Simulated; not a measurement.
# AlN (F-43m): B_Al, q = +1, part 2 of 2

One charge state (+1) of a substitutional impurity in AlN (F-43m), run in a cell of 54 host atoms with 1 Al taken out and 1 B put in.

Plane-wave PAW DFT, r2SCAN; relaxation and single points of a defect supercell at fixed charge in a uniform background.

So far: The structure; Relaxation, r2SCAN.

## (3) Single point

Level of this step: plane-wave PAW DFT, r2SCAN; single point of a charged defect supercell on the structure relaxed with r2SCAN; PAW set soft_1.

Defect states can disperse in a cell of this size, so the energy is taken again at a 2×2×2 shifted mesh, on the relaxed structure. This run also reports how far each state near the gap is spread, and the spin density at the nuclei.

The sampling is now a 2×2×2 shifted mesh.

Input file qp1_M1.point/input.yaml:

```yaml
crystal:
  checkpoint: "../qp1_M1.relax.run"
  host: checkpoint
total_charge: 1
basis:
  ecutwfc: 500
  xc_grid: 2
hamiltonian:
  xc: r2scan
  pseudopotentials: { kind: paw, paw: { folder: soft_1 } }
kpoints:
  mp_grid: { grid: [2, 2, 2], shift: [0.5, 0.5, 0.5] }
magnetization:
  spin_polarized: true
  initial_magnetization: 1
  spin_locking: { lock_magnetization: hard }
scf:
  occupations: { method: fermi_dirac, width: 0.01 }
  max_iter: 60
output:
  forces: true
  eigenvalues: true
  charged_corrections:
    epsilon: 4.64
    static_epsilon: 8.51
    defect_position: [0.333333, 0.666667, 0.666667]
  eigenstates: { localisation: true }
  populations: true
  efg: {}
checkpoint:
  read: "../qp1_M1.relax.run"
  write: "../qp1_M1.point.run"
  compress: false
  write_wavefunctions: false
  write_every: 100000
```

Launch:

```sh
dft run input.yaml --threads 4 --pin off --max-ram 7536MiB --backend cpu --events-out ev --progress --plain --runs-dir out
```

Numbers of over 12 decimals in the logs are rounded to 6 here.

The program printed:

```text
[...]
crystal.checkpoint: the structure is that of <dir>, a `relax` run, at its step 19: its result, under r2scan at a charge of 1 e; 54 atoms read, 0 with a starting moment; crystal.structure_sha256 for this input is
[...]
Crystal: 54 atoms, lattice volume = 563.102 Å³
Basis set: ecut = 500 eV, 14331 PW (Γ), exchange–correlation on 144×144×144 points (8 copies of the dense FFT grid, shifted against one another)
Bands: 162, of which v1, the nominal top of the filled ones, is band 108 counted from 1 (107 counted from 0)
Symmetry: 1 space group operations
[...]
k-points: 4 of 8 (time reversal used)
[...]
Stability of the state it starts from, as read at its close in the collinear treatment: not read, because the mixer in use, unlike msr1, does not test its closes by its own steps (another_mixer); its run was given moments
Starting moments: Σ|m| = 1 μB on 54 of 54 sites; this step starts from the density that it was given
[...]
SCF iter   9: F=-24688.407089 eV  HF=-24688.407089 eV  |F-HF|=1.57e-9  |Δ(HF+E_count)|=   8.33e-8  Δρ=1.50e-6 (↑1.48e-6 ↓1.50e-6)  dr2=4.22e-8  dr2_τ=5.25e-10  dr2_m=2.74e-10  M=1.000 μB ∫|m|=1.139 μB  ethr=4.65e-11  ⟨swp⟩=8.4  Hψ=5072  notcnv=0
SCF 1 converged in 9 iterations: F = -24688.407089 eV  dr2 = 4.22e-8
[...]
this state was not tested for a lower state beside it, because the mixer in use, unlike msr1, does not test its closes by its own steps (another_mixer; see scf.mixing.algorithm and scf.lower_state_search)
SCF converged after 9 iterations
Magnetization: 1.0000 μB (108.0000 up, 107.0000 down)
Absolute magnetization: 1.1418 μB (∫|ρ↑−ρ↓|, with the PAW one-centre terms)
[...]
Per-site moments (μB) at R_I (Å): [(-1.0768222265615229e-5, 0.778227), (-0.000272071, 0.777362), (1.5046827849194967e-5, 0.777460), [... 51 left out ...]
Free energy (F): -24688.407089 eV
[...]
Internal energy: -24688.407089 eV  (E = F + TS)
E sigma→0 (E₀):  -24688.407089 eV
Fermi energy:    7.245990 (↑ 8.679814, ↓ 7.243141) eV
[...]
--- Forces (eV/Å), atoms counted from 1 ---
  atom   1  Al     0.04015131     0.03545228     0.03917194
  atom   2  N     -0.04668413    -0.04751349    -0.03885498
  [... 14 atoms left out ...]
  atom  17  Al     0.06251513     0.06623314     0.06086753
  atom  18  N     -0.06712169    -0.06345363    -0.08405485
  [... 4 atoms left out ...]
  atom  23  Al     0.02562431     0.05849876     0.02533072
  [... 5 atoms left out ...]
  atom  29  Al     0.06695755     0.06830194     0.06483295
  atom  30  N     -0.05906887    -0.07268017    -0.07980730
  [... 3 atoms left out ...]
  atom  34  N      0.04968800     0.04887741    -0.04158111
  atom  35  B      0.00149813     0.01338785    -0.03551453
  atom  36  N      0.03057192     0.03130820     0.10774577
  [... 10 atoms left out ...]
  atom  47  Al     0.05370165     0.02948631     0.00496210
  [... 5 atoms left out ...]
  atom  53  Al     0.05223618     0.03195855     0.02926358
  [... 1 atom left out ...]
  max |Σ_I F_I| component: 1.66e-2 eV/Å
--- PAW observables at the nuclei: V_zz in 10²¹ V/m², potentials from the cell's mean, atoms counted from 1 ---
  [... 32 lines on atoms farther from the defect left out ...]
  atom  17  Al V_zz =    +1.533445   η = 0.9753   by run symmetry: allowed
            electrostatic potential = -1230.295435 V   contact ρ = 10108.117479 e/Å³   contact ρ_s (e/Å³): all electrons -0.003746, valence -0.003624
  atom  18  N  V_zz =    -2.801594   η = 0.9662   by run symmetry: allowed
[...]
atom  23  Al V_zz =    -1.529087   η = 0.7974   by run symmetry: allowed
[...]
atom  29  Al V_zz =    +1.536596   η = 0.9797   by run symmetry: allowed
[...]
atom  30  N  V_zz =    -2.802166   η = 0.9704   by run symmetry: allowed
[...]
atom  34  N  V_zz =   +10.630839   η = 0.0007   by run symmetry: allowed
[...]
atom  35  B  V_zz =    +2.935032   η = 0.0040   by run symmetry: allowed
[...]
atom  36  N  V_zz =    -2.787328   η = 0.9595   by run symmetry: allowed
[...]
atom  47  Al V_zz =    -1.385204   η = 0.9965   by run symmetry: allowed
[...]
atom  53  Al V_zz =    -1.520841   η = 0.7927   by run symmetry: allowed
[...]
--- Charged-cell corrections in eV (Makov–Payne, q = +1.000 e, ε = 4.640 of the electrons, 8.510 with the ions) ---
[...]
E_corr1          = +0.542727  (monopole, q²α_M/2εL)
  F Makov-Payne    = n/a  (the rows are of the electrons' constant alone; dft place-levels tells what screens the charge)
[...]
--- Band table (eV; the first three rows and the last of 8) ---
[...]
[... further k-points left out ...]
--- Löwdin populations: 54 sites ---
  site symbol       q [e]    m [muB]
     0     Al      1.8763    -0.0001
     1      N      6.0412    -0.0003
  [... 14 atoms left out ...]
    16     Al      1.8758    -0.0009
    17      N      5.7909     0.0206
  [... 4 atoms left out ...]
    22     Al      1.8761    -0.0009
  [... 5 atoms left out ...]
    28     Al      1.8758    -0.0009
    29      N      5.7910     0.0206
  [... 3 atoms left out ...]
    33      N      5.7162     0.8555
    34      B      2.6129    -0.0107
    35      N      5.7917     0.0204
  [... 10 atoms left out ...]
    46     Al      1.8760    -0.0009
  [... 5 atoms left out ...]
    52     Al      1.8762    -0.0009
  [... 1 atom left out ...]
  spilling = 0.007725 (of n_electrons = 215.000000)
```

Run time: 1.7 min. Hardware: 4 threads of Arm Neoverse V1, shared host; peak memory 2.9 GiB.

In the SCF lines HF is the Harris–Foulkes energy and dr2 the Hartree energy of the density residual, in eV; the loop may stop once dr2 is under the threshold and the program's other checks hold. Hψ counts applications of the Hamiltonian.

Under r2SCAN at a 2×2×2 shifted mesh the largest force component on this structure is 0.11 eV/Å, so it isn't at rest in these settings.

States next to the filling edge at the first k-point, on the run's own zero (eigenstates.tsv). The participation number counts the atoms that a state is spread over, of 54; bands count from 0.

```
spin  band  energy (eV)  occupation  participation  largest share on  share
down   101        6.206        1.00           32.0               N48   0.05
down   102        6.268        1.00           29.6               N24   0.06
down   103        6.289        1.00           26.6               N42   0.09
down   104        6.331        1.00           32.4               N36   0.06
down   105        6.504        1.00           23.0               N40   0.10
down   106        6.534        1.00           31.3               N44   0.05
down   107        8.191        0.00            2.3               N34   0.65
down   108       11.227        0.00           17.8               B35   0.19
down   109       11.697        0.00           48.0              Al13   0.03
down   110       11.749        0.00           48.5              Al29   0.03
down   111       11.801        0.00           47.0               B35   0.04
  up   102        6.214        1.00           25.6               N10   0.11
  up   103        6.249        1.00           28.5               N24   0.06
  up   104        6.293        1.00           28.8               N38   0.07
  up   105        6.316        1.00           31.5               N36   0.07
  up   106        6.522        1.00           29.7                N2   0.05
  up   107        6.526        1.00           25.1               N40   0.09
  up   108       11.220        0.00           17.2               B35   0.20
  up   109       11.693        0.00           47.9              Al13   0.03
  up   110       11.746        0.00           48.6              Al29   0.03
  up   111       11.779        0.00           47.7               B35   0.04
  up   112       12.196        0.00           43.8               B35   0.06
```

Under r2SCAN at the first k-point of a 2×2×2 shifted mesh, the highest filled state is spin down, spread over 31 of 54 atoms, and the lowest empty one, 1.66 eV above it, is spin down, spread over 2 of 54 atoms.

Valence electrons by atom (Löwdin), nearest atoms first, with the excess over far atoms of the same element, which can also hold differences between inequivalent host sites (the log counts sites from 0):

```
atom  distance from the centre (Å)  electrons  excess
 B35                          0.48      2.613       -
 N30                          1.65      5.791  -0.242
 N36                          1.65      5.792  -0.241
 N18                          1.65      5.791  -0.242
 N34                          2.25      5.716  -0.317
Al47                          3.04      1.876  -0.003
Al53                          3.04      1.876  -0.002
Al29                          3.05      1.876  -0.003
```

The largest moments in the atoms' spheres: N34 0.57, N50 0.03, N20 0.03, N32 0.03, N30 0.01, N18 0.01 μB.

Isotropic hyperfine couplings from the contact spin densities (Fermi contact term with core polarisation, no dipolar part), the largest:

```
atom  isotope  distance from the centre (Å)  contact spin density (e/Å³)  A (MHz)
 N34      14N                          2.25                        0.747     35.7
Al51     27Al                          3.16                       -0.179    -30.9
Al21     27Al                          3.16                       -0.179    -30.9
Al33     27Al                          3.17                       -0.176    -30.4
Al13     27Al                          3.10                       0.0357      6.2
Al25     27Al                          3.09                       0.0356      6.2
Al31     27Al                          3.09                       0.0347      6.0
 N50      14N                          4.71                       0.0924      4.4
 N20      14N                          4.70                       0.0923      4.4
 N32      14N                          4.70                       0.0905      4.3
```

From the caveats of place-levels on the r2SCAN run of this state at a 2×2×2 shifted mesh, each cut to its opening words:

- charge +1 (1 μB): its alignment with the host at atomic sites is doubtful: the mean over the far sites moves by -0.1704 eV from their farther parts to their nearer, more than [...]
- charge +1 (1 μB): flagged: stability check not made

## (4) Summary of results

| Property | Result |
| --- | --- |
| charge | +1 |
| total moment | 1.00 μB, locked in the input |
| energy gained in the first finished relaxation of this state as set up | 3.24 eV, from the randomly displaced start |
| largest displacement from the ideal sites | 0.48 Å |
| neighbours of B35 | N 1.54, N 1.54, N 1.54, Al 2.70, Al 2.71, Al 2.71, N 2.73 Å |
| correction by place-levels, image charge and alignment (r2SCAN) | 0.12 eV |
| move of B35 off its site | 0.48 Å |
| highest filled state at the first k-point | spin down, spread over 31 of 54 atoms |
| lowest empty state at the first k-point | 1.66 eV above it, spin down, spread over 2 of 54 atoms |
| largest moment in an atom's sphere | 0.57 μB on N34 |
| largest contact hyperfine coupling | 36 MHz (14N, N34) |

**Reading.** At charge +1 the cell relaxes by 3.24 eV from its start (a figure that depends in part on that start) in its first finished relaxation; after the last one (r2SCAN) atoms stand up to 0.48 Å from the ideal sites; at the first k-point the highest filled state is spread over 31 of 54 atoms and the lowest empty one lies 1.66 eV above it. place-levels (r2SCAN) holds charge +1 at 1 μB, and puts (+1/0) at 0.33 eV above the valence top, with a gap of 3.92 eV. The energy fell by 3.237 eV from the randomly displaced start; against the sites as typed, B35 ends farthest off, by 0.48 Å, once the mean shift is taken out. Against a neutral run at the same places, place-levels reads the difference in charge as narrow (1.06 Å where it is widest against the cell, wide from 1.31 Å); the carrier so read can be that of either run. What this leaves open: r2SCAN makes the gap too small and tends to spread out bound carriers; force components of up to 0.11 eV/Å remain in a run at the final settings.

[Logs are printed without paths, hosts, clocks, repeated set-up lines and the standing remarks that a program may print on its own settings, such as how far it seeks lower states.]

[Hosts, paths, dates, database ids (printed as entryN), source tags and the programs' standing remarks are cut or masked in the printed files.]

[A defect's name tells the site on which it was built; relaxed atoms can leave that site.]

[For some hosts the program warned that the k-mesh of the response run may be too coarse for force constants and the static dielectric constant; such warnings are not shown here.]
